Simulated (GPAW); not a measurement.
**Local fields in the dielectric function of Li2O (Fm-3m)**

What do local fields and a kernel do to the response of Li2O (Fm-3m)?

Calculated with GPAW 26.7.0; PBE and many-body steps on it, plane waves.

## 1. Set-up

Symmetry: Fm-3m, No. 225, cubic system. Conventional cell: a = 4.610 Å, b = 4.610 Å, c = 4.610 Å, α = 90.00°, β = 90.00°, γ = 90.00°. Nearest to Li lie 4 O at 2.00 Å. O has 8 Li at 2.00 Å nearest. Farther neighbours and most contacts between anions are not listed.

Coordinates:

```xyz
3
Lattice="0.0000 2.3050 2.3050 2.3050 0.0000 2.3050 2.3050 2.3050 0.0000" Properties=species:S:1:pos:R:3 pbc="T T T"
Li    1.1525    1.1525    1.1525
Li    3.4575    3.4575    3.4575
O     0.0000    0.0000    0.0000
```

The cell and positions come from the Crystallography Open Database and are kept as given unless a step says otherwise.

## 2. Empty states on the mesh, 10×10×10 mesh, 32 bands

This step: GPAW 26.7.0; DFT, PBE, plane waves, PAW.

The sums over transitions need many empty states on a uniform mesh; this step solves for them.

The input, run.py:

```python
import json
import numpy as np
from gpaw.mpi import world
from gpaw import GPAW

calc = GPAW('gs.gpw').fixed_density(kpts={'size': (10, 10, 10), 'gamma': True},
    nbands=38,
    convergence={'bands': 32},
    txt='nscf.txt')
calc.write('full.gpw', mode='all')
res = {}
kpts = calc.get_ibz_k_points()
res['kpts'] = kpts
res['eigenvalues'] = [calc.get_eigenvalues(kpt=k) for k in range(len(kpts))]
res['n_electrons'] = calc.get_number_of_electrons()

if world.rank == 0:
    with open('result.json', 'w') as f:
        json.dump(res, f, default=lambda x: x.tolist())
```

Command:

```console
> mpirun -n 4 gpaw python run.py
```

Numbers of over 12 decimals in the logs are rounded to 6 here.

Log:

```text
Diagonalizing LCAO Hamiltonian
Converting LCAO to pw mode
convergence criteria:
- Maximum integral of absolute [eigenst]ate change: 4e-08 eV^2 / valence electron
maximum number of iterations: 100

SCF iterations
|iter     |     time |      energy | eigst |  dens |
|iter:   1|  |             | +3.93 |       |
|iter:   2|  |             | +2.31 |       |
|iter:   3|  |             | +0.77 |       |
[...]
|iter:  16|  |             | -6.65 |       |
|iter:  17|  |             | -7.13 |       |
|iter:  18|  |             | -7.66c|       |
SCF steps: 18
  __  _  _
 | _ |_)|_||  |
 |__||  | ||/\| - 26.7.0

Input parameters:
  mode=PW(ecut=600.0),
  convergence={'bands': 32},
  gpts=array([20, 20, 20]),
  kpts=MonkhorstPack(size=(10, 10, 10), gamma=True),
  maxiter=100,
  nbands=38,
  occupations=Occupations(name='fermi-dirac', width=0.001, fixmagmom=False),
  parallel={},
  xc=XC(name='PBE')
# Writing to full.gpw (mode='all')
  [... matrices ...]

timing:  # [seconds]
  Total: 0.047  # ━━━━━━━━━━━━━━━━━━━━━━━━━━━━━━━━━━━━━━━━━━━━━━━━━━━━━━━━━━━
```

Wall time 11 s (4 MPI ranks of Arm Neoverse V2, shared host); peak memory 0.66 GiB; 43 s of CPU time.

This step gave:

| Quantity | Value |
| --- | --- |
| gap | 4.988 eV |
| k of the valence top | 0, 0, 0 |
| k of the conduction bottom | 0.5, 0.5, 0 |
| least direct gap | 5.297 eV |
| k points computed | 47 |
| lowest point of the top converged band, above the valence top | 55.9293 eV |

On this mesh the gap is 4.988 eV.

## 3. RPA response

The response function is computed on a frequency grid, with local fields up to the given cutoff.

This step: linear response, RPA, on PBE, plane waves, PAW.

The input, run.py:

```python
import json
import numpy as np
from gpaw.mpi import world
from gpaw.response.df import DielectricFunction

df = DielectricFunction('full.gpw',
    ecut=50,
    nbands=32,
    eta=0.2,
    frequencies={'type': 'nonlinear', 'domega0': 0.05, 'omega2': 10.0},
    intraband=False,
    txt='df.txt')
res = {'optical': {}, 'eels': []}
for d in 'x':
    y0, y = df.get_dielectric_function(direction=d, xc='RPA', filename=None)
    res['optical'][d] = [y0.real, y0.imag, y.real, y.imag]
res['w'] = df.get_frequencies()
for q_c in [[0.1, 0, 0], [0.2, 0, 0], [0.5, 0, 0], [0.8, 0, 0], [1.2, 0, 0]]:
    res['eels'].append(df.get_eels_spectrum(q_c=q_c, xc='RPA', filename=None))

if world.rank == 0:
    with open('result.json', 'w') as f:
        json.dump(res, f, default=lambda x: x.tolist())
```

Command:

```console
> mpirun -n 4 gpaw python run.py
```

Log:

```text
Using integrator: PointIntegrator
NonLinearFrequencyDescriptor(from 0.000 to 77.361 eV, 369 points)
Nonperiodic BCs:  [False False False]
Using integrator: PointIntegrator
NonLinearFrequencyDescriptor(from 0.000 to 77.361 eV, 369 points)
Nonperiodic BCs:  [False False False]

Calculating chi0 body with:
    Ground state adapter containing:
    Number of spins: 1
    Number of kpoints: 1000
    Number of irreducible kpoints: 47
    Number of completely occupied states: 4
    Number of partially occupied states: 4
    Occupied states memory: 0.48828125 M / cpu

    Linear response parametrization:
    q_c: [0.0, 0.0, 0.0]
    Number of frequency points: 369
    Planewave cutoff: 50.0
    Number of bands: 32
    Number of planewaves: 15
    Broadening (eta): 0.2
    comm.size: 4
    kncomm.size: 4
    blockcomm.size: 1

    Memory estimate of potentially large arrays:
        chi0_wGG: 1.266861 M / cpu
Integrating chi0 body.

Symmetries of q_c:
    Direct symmetries (Uq -> q): 48
    Indirect symmetries (TUq -> q): 0
In total 48 allowed symmetries.

  [... matrices ...]
47 groups of equivalent kpoints. 95.3% reduction.

Integral kind: spectral function

Calculating chi0 optical extensions with:
    Ground state adapter containing:
    Number of spins: 1
    Number of kpoints: 1000
    Number of irreducible kpoints: 47
    Number of completely occupied states: 4
    Number of partially occupied states: 4
    Occupied states memory: 0.48828125 M / cpu

    Linear response parametrization:
    Number of frequency points: 369
    Planewave cutoff: 50.0
    Number of bands: 32
    Number of planewaves: 15
    Broadening (eta): 0.2
Integrating chi0 head and wings.

Symmetries of q_c:
    Direct symmetries (Uq -> q): 48
    Indirect symmetries (TUq -> q): 0
In total 48 allowed symmetries.

  [... matrices ...]
47 groups of equivalent kpoints. 95.3% reduction.

Integral kind: spectral function wings

Calculating chi0 body with:
    Ground state adapter containing:
    Number of spins: 1
    Number of kpoints: 1000
    Number of irreducible kpoints: 47
    Number of completely occupied states: 4
    Number of partially occupied states: 4
    Occupied states memory: 0.48828125 M / cpu

    Linear response parametrization:
    q_c: [0.1, 0.0, 0.0]
    Number of frequency points: 369
    Planewave cutoff: 50.0
    Number of bands: 32
    Number of planewaves: 15
    Broadening (eta): 0.2
    comm.size: 4
    kncomm.size: 4
    blockcomm.size: 1

    Memory estimate of potentially large arrays:
        chi0_wGG: 1.266861 M / cpu
Integrating chi0 body.

Symmetries of q_c:
    Direct symmetries (Uq -> q): 6
    Indirect symmetries (TUq -> q): 0
In total 6 allowed symmetries.

  [... matrices ...]
220 groups of equivalent kpoints. 78.0% reduction.

Integral kind: spectral function

[... 4 further calls ...]
```

The job ended after 7.8 s (4 MPI ranks; peak memory 0.78 GiB).

Numbers from this step:

- ε at zero frequency: 2.675
- the same without local fields: 2.885

The static value is 2.67.

RPA, broadening 0.2 eV. Table of ε₂ by photon energy; read off at these points:

```tsv
photon energy (eV)	xx, no local fields	xx, local fields
0.0	0	0
1.0	0.00936	0.00825
2.0	0.0209	0.0184
3.0	0.0384	0.0339
4.0	0.0733	0.0651
5.0	0.206	0.188
6.0	1.09	1.01
7.0	4.22	3.51
7.2	4.11	3.56
8.0	3.46	3.05
9.0	2.24	2.34
10.0	0.545	0.521
11.0	2.11	1.78
12.0	2.40	1.83
13.0	3.53	2.62
13.6	3.08	2.73
14.0	2.31	2.22
15.0	1.36	1.35
16.0	1.02	0.978
17.0	0.970	0.887
18.0	0.907	0.804
19.0	0.606	0.597
20.0	0.623	0.624
21.0	0.312	0.306
22.0	0.319	0.299
23.0	0.230	0.185
24.0	0.289	0.218
25.0	0.277	0.181
26.0	0.545	0.340
27.0	0.645	0.370
28.0	0.672	0.503
28.6	0.870	0.541
29.0	0.697	0.725
30.0	0.248	0.439
31.0	0.186	0.303
32.0	0.172	0.247
33.0	0.129	0.192
34.0	0.105	0.131
35.0	0.106	0.112
36.0	0.108	0.121
37.0	0.108	0.120
38.0	0.121	0.133
39.0	0.101	0.110
```

The loss function, xx has structure finer than the step of the table below, so its rows give means over 2 eV, whole bins alone (the curve runs from 0 to 39.8 eV). Peaks (eV: height): 9.4: 0.838, 16.4: 1.19, 19.0: 1.27, 20.6: 1.58, 29.6: 1.05.

Optical limit, local fields. The loss function, xx by energy loss; means over each step:

```tsv
energy loss (eV)	loss function, xx
2	0.00248
4	0.00735
6	0.0589
8	0.241
10	0.377
12	0.278
14	0.445
16	0.953
18	1.03
20	1.25
22	0.710
24	0.339
26	0.311
28	0.439
30	0.860
32	0.566
34	0.298
36	0.200
38	0.185
```

The -Im 1/eps(q) has structure finer than the step of the table below, so its rows give means over 2 eV, whole bins alone (the curve runs from 0 to 39.8 eV). Peaks (eV: height): q = 0.236 1/A 9.6: 0.776, 16.4: 1.06, 20.6: 1.48, 30.0: 1.09; q = 0.472 1/A 9.6: 0.705, 16.4: 0.990, 20.6: 1.27, 29.8: 1.04; q = 1.180 1/A 10.2: 0.525, 16.0: 0.735, 20.2: 0.636, 29.6: 1.10; q = 1.889 1/A 10.4: 0.152, 16.4: 0.365, 29.8: 0.626, 38.0: 0.360; q = 2.833 1/A 15.2: 0.0885, 17.8: 0.114, 30.4: 0.284, 38.6: 0.208.

RPA, local fields; q along the first reciprocal vector. -Im 1/eps(q) against energy loss; means over each step:

```tsv
energy loss (eV)	q = 0.236 1/A	q = 0.472 1/A	q = 1.180 1/A	q = 1.889 1/A	q = 2.833 1/A
2	0.00237	0.00216	0.00128	6.3e-4	2.8e-4
4	0.00678	0.00584	0.00318	0.00156	7.8e-4
6	0.0547	0.0425	0.0114	0.00813	0.00806
8	0.227	0.200	0.0801	0.0337	0.0251
10	0.368	0.366	0.303	0.103	0.0202
12	0.271	0.265	0.192	0.0963	0.0359
14	0.424	0.410	0.272	0.150	0.0545
16	0.908	0.859	0.613	0.298	0.0675
18	0.982	0.887	0.489	0.247	0.0911
20	1.24	1.12	0.570	0.226	0.0857
22	0.762	0.705	0.416	0.232	0.0734
24	0.365	0.377	0.342	0.196	0.0691
26	0.338	0.349	0.315	0.187	0.0820
28	0.480	0.529	0.516	0.329	0.158
30	0.903	0.912	0.904	0.580	0.259
32	0.627	0.624	0.571	0.487	0.214
34	0.332	0.346	0.385	0.295	0.149
36	0.218	0.233	0.339	0.292	0.137
38	0.197	0.209	0.301	0.333	0.186
```

## 4. ALDA response

This step: linear response, ALDA, on PBE, plane waves, PAW.

Edit run.py of step 3 so:

```diff
@@ -14,7 +14,7 @@
 for d in 'x':
-    y0, y = df.get_dielectric_function(direction=d, xc='RPA', filename=None)
+    y0, y = df.get_dielectric_function(direction=d, xc='ALDA', filename=None)
     res['optical'][d] = [y0.real, y0.imag, y.real, y.imag]
 res['w'] = df.get_frequencies()
-for q_c in [[0.1, 0, 0], [0.2, 0, 0], [0.5, 0, 0], [0.8, 0, 0], [1.2, 0, 0]]:
-    res['eels'].append(df.get_eels_spectrum(q_c=q_c, xc='RPA', filename=None))
+for q_c in [[0.5, 0, 0]]:
+    res['eels'].append(df.get_eels_spectrum(q_c=q_c, xc='ALDA', filename=None))
```

Command:

```console
> mpirun -n 4 gpaw python run.py
```

Log:

```text
Using integrator: PointIntegrator
NonLinearFrequencyDescriptor(from 0.000 to 77.361 eV, 369 points)
Nonperiodic BCs:  [False False False]
Using integrator: PointIntegrator
NonLinearFrequencyDescriptor(from 0.000 to 77.361 eV, 369 points)
Nonperiodic BCs:  [False False False]

Calculating chi0 body with:
    Ground state adapter containing:
    Number of spins: 1
    Number of kpoints: 1000
    Number of irreducible kpoints: 47
    Number of completely occupied states: 4
    Number of partially occupied states: 4
    Occupied states memory: 0.48828125 M / cpu

    Linear response parametrization:
    q_c: [0.0, 0.0, 0.0]
    Number of frequency points: 369
    Planewave cutoff: 50.0
    Number of bands: 32
    Number of planewaves: 15
    Broadening (eta): 0.2
    comm.size: 4
    kncomm.size: 4
    blockcomm.size: 1

    Memory estimate of potentially large arrays:
        chi0_wGG: 1.266861 M / cpu
Integrating chi0 body.

Symmetries of q_c:
    Direct symmetries (Uq -> q): 48
    Indirect symmetries (TUq -> q): 0
In total 48 allowed symmetries.

  [... matrices ...]
47 groups of equivalent kpoints. 95.3% reduction.

Integral kind: spectral function

Calculating chi0 optical extensions with:
    Ground state adapter containing:
    Number of spins: 1
    Number of kpoints: 1000
    Number of irreducible kpoints: 47
    Number of completely occupied states: 4
    Number of partially occupied states: 4
    Occupied states memory: 0.48828125 M / cpu

    Linear response parametrization:
    Number of frequency points: 369
    Planewave cutoff: 50.0
    Number of bands: 32
    Number of planewaves: 15
    Broadening (eta): 0.2
Integrating chi0 head and wings.

Symmetries of q_c:
    Direct symmetries (Uq -> q): 48
    Indirect symmetries (TUq -> q): 0
[...]
In total: 1.0 of the surface norm square could be covered on average

    RSHE of atom 2
      (l,m)   max weight  avg weight  included
[...]
In total: 1.000000 of the surface norm square is covered on average
      In total: 1.000000 of the surface norm square could be covered on average

  [... matrices ...]

Calculating chi0 body with:
    Ground state adapter containing:
    Number of spins: 1
    Number of kpoints: 1000
    Number of irreducible kpoints: 47
    Number of completely occupied states: 4
    Number of partially occupied states: 4
    Occupied states memory: 0.48828125 M / cpu

    Linear response parametrization:
    q_c: [0.5, 0.0, 0.0]
    Number of frequency points: 369
    Planewave cutoff: 50.0
    Number of bands: 32
    Number of planewaves: 22
    Broadening (eta): 0.2
    comm.size: 4
    kncomm.size: 4
    blockcomm.size: 1

    Memory estimate of potentially large arrays:
        chi0_wGG: 2.725159 M / cpu
Integrating chi0 body.

Symmetries of q_c:
    Direct symmetries (Uq -> q): 12
    Indirect symmetries (TUq -> q): 0
In total 12 allowed symmetries.

  [... matrices ...]
116 groups of equivalent kpoints. 88.4% reduction.

Integral kind: spectral function

Calculating ALDA kernel
Calculating f(G)
    Calculating PAW corrections

    RSHE of atom 0
      (l,m)   max weight  avg weight  included
[...]
In total: 1.000000 of the surface norm square is covered on average
      In total: 1.000000 of the surface norm square could be covered on average

    RSHE of atom 1
      (l,m)   max weight  avg weight  included
[...]
In total: 1.0 of the surface norm square is covered on average
      In total: 1.0 of the surface norm square could be covered on average

    RSHE of atom 2
      (l,m)   max weight  avg weight  included
[...]
[... further lines of this kind ...]
[...]
(4,-2)  0.00000000  0.00000000  yes
      (4,-1)  0.00000000  0.00000000  yes
      In total: 1.000000 of the surface norm square is covered on average
      In total: 1.000000 of the surface norm square could be covered on average
```

Run time: 4.1 s. Hardware: 4 MPI ranks; peak memory 0.67 GiB; 16 s of CPU time.

This step gave:

* ε at zero frequency: 2.760
* the same without local fields: 2.885

The static value is 2.76.

The ε₂ has structure finer than the step of the table below, so its rows give means over 2 eV, whole bins alone (the curve runs from 0 to 39.8 eV). Peaks (eV: height): xx, no local fields 7.0: 4.22, 13.0: 3.53, 28.6: 0.870; xx, local fields 7.0: 4.00, 13.2: 2.98, 29.0: 0.949.

ALDA, broadening 0.2 eV. Table of ε₂ by photon energy; means over each step:

```tsv
photon energy (eV)	xx, no local fields	xx, local fields
2	0.0219	0.0206
4	0.0870	0.0833
6	1.53	1.49
8	3.50	3.25
10	1.10	1.000
12	2.61	2.16
14	2.48	2.36
16	1.06	1.04
18	0.825	0.801
20	0.541	0.539
22	0.278	0.264
24	0.281	0.236
26	0.502	0.364
28	0.721	0.622
30	0.299	0.460
32	0.166	0.213
34	0.109	0.126
36	0.110	0.119
38	0.112	0.121
```

## 5. RPA response, local-field cutoff (10×10×10 mesh, 32 bands, screening to 100 eV, broadening 0.2 eV)

This step: linear response, RPA, on PBE, plane waves, PAW.

Edit run.py of step 4 so:

```diff
@@ -6,3 +6,3 @@
 df = DielectricFunction('full.gpw',
-    ecut=50,
+    ecut=100,
     nbands=32,
@@ -14,3 +14,3 @@
 for d in 'x':
-    y0, y = df.get_dielectric_function(direction=d, xc='ALDA', filename=None)
+    y0, y = df.get_dielectric_function(direction=d, xc='RPA', filename=None)
     res['optical'][d] = [y0.real, y0.imag, y.real, y.imag]
@@ -18,3 +18,3 @@
 for q_c in [[0.5, 0, 0]]:
-    res['eels'].append(df.get_eels_spectrum(q_c=q_c, xc='ALDA', filename=None))
+    res['eels'].append(df.get_eels_spectrum(q_c=q_c, xc='RPA', filename=None))
```

Command:

```console
> mpirun -n 4 gpaw python run.py
```

Log:

```text
Using integrator: PointIntegrator
NonLinearFrequencyDescriptor(from 0.000 to 77.361 eV, 369 points)
Nonperiodic BCs:  [False False False]
Using integrator: PointIntegrator
NonLinearFrequencyDescriptor(from 0.000 to 77.361 eV, 369 points)
Nonperiodic BCs:  [False False False]

Calculating chi0 body with:
    Ground state adapter containing:
    Number of spins: 1
    Number of kpoints: 1000
    Number of irreducible kpoints: 47
    Number of completely occupied states: 4
    Number of partially occupied states: 4
    Occupied states memory: 0.48828125 M / cpu

    Linear response parametrization:
    q_c: [0.0, 0.0, 0.0]
    Number of frequency points: 369
    Planewave cutoff: 100.0
    Number of bands: 32
    Number of planewaves: 59
    Broadening (eta): 0.2
    comm.size: 4
    kncomm.size: 4
    blockcomm.size: 1

    Memory estimate of potentially large arrays:
        chi0_wGG: 19.599747 M / cpu
Integrating chi0 body.

Symmetries of q_c:
    Direct symmetries (Uq -> q): 48
    Indirect symmetries (TUq -> q): 0
In total 48 allowed symmetries.

  [... matrices ...]
47 groups of equivalent kpoints. 95.3% reduction.

Integral kind: spectral function

Calculating chi0 optical extensions with:
    Ground state adapter containing:
    Number of spins: 1
    Number of kpoints: 1000
    Number of irreducible kpoints: 47
    Number of completely occupied states: 4
    Number of partially occupied states: 4
    Occupied states memory: 0.48828125 M / cpu

    Linear response parametrization:
    Number of frequency points: 369
    Planewave cutoff: 100.0
    Number of bands: 32
    Number of planewaves: 59
    Broadening (eta): 0.2
Integrating chi0 head and wings.

Symmetries of q_c:
    Direct symmetries (Uq -> q): 48
    Indirect symmetries (TUq -> q): 0
In total 48 allowed symmetries.

  [... matrices ...]
47 groups of equivalent kpoints. 95.3% reduction.

Integral kind: spectral function wings

Calculating chi0 body with:
    Ground state adapter containing:
    Number of spins: 1
    Number of kpoints: 1000
    Number of irreducible kpoints: 47
    Number of completely occupied states: 4
    Number of partially occupied states: 4
    Occupied states memory: 0.48828125 M / cpu

    Linear response parametrization:
    q_c: [0.5, 0.0, 0.0]
    Number of frequency points: 369
    Planewave cutoff: 100.0
    Number of bands: 32
    Number of planewaves: 52
    Broadening (eta): 0.2
    comm.size: 4
    kncomm.size: 4
    blockcomm.size: 1

    Memory estimate of potentially large arrays:
        chi0_wGG: 15.224853515625 M / cpu
Integrating chi0 body.

Symmetries of q_c:
    Direct symmetries (Uq -> q): 12
    Indirect symmetries (TUq -> q): 0
In total 12 allowed symmetries.

  [... matrices ...]
116 groups of equivalent kpoints. 88.4% reduction.

Integral kind: spectral function
```

Run time: 4.5 s. Hardware: 4 MPI ranks; peak memory 0.89 GiB.

Numbers from this step:

- ε at zero frequency: 2.645
- the same without local fields: 2.885

The static value is 2.64.

[end of part 1 of 2]

[Paths, hosts, dates, memory and timing lines, banners, echoed tables and standing remarks are left out of the program output.]

[Logs are printed without paths, hosts, clocks, repeated set-up lines and the standing remarks that a program may print on its own settings, such as how far it seeks lower states.]

[Runs of the session that timed out or met a known fault of the program may be left out.]

[Hosts, paths, dates, database ids (printed as entryN), source tags and the programs' standing remarks are cut or masked in the printed files.]
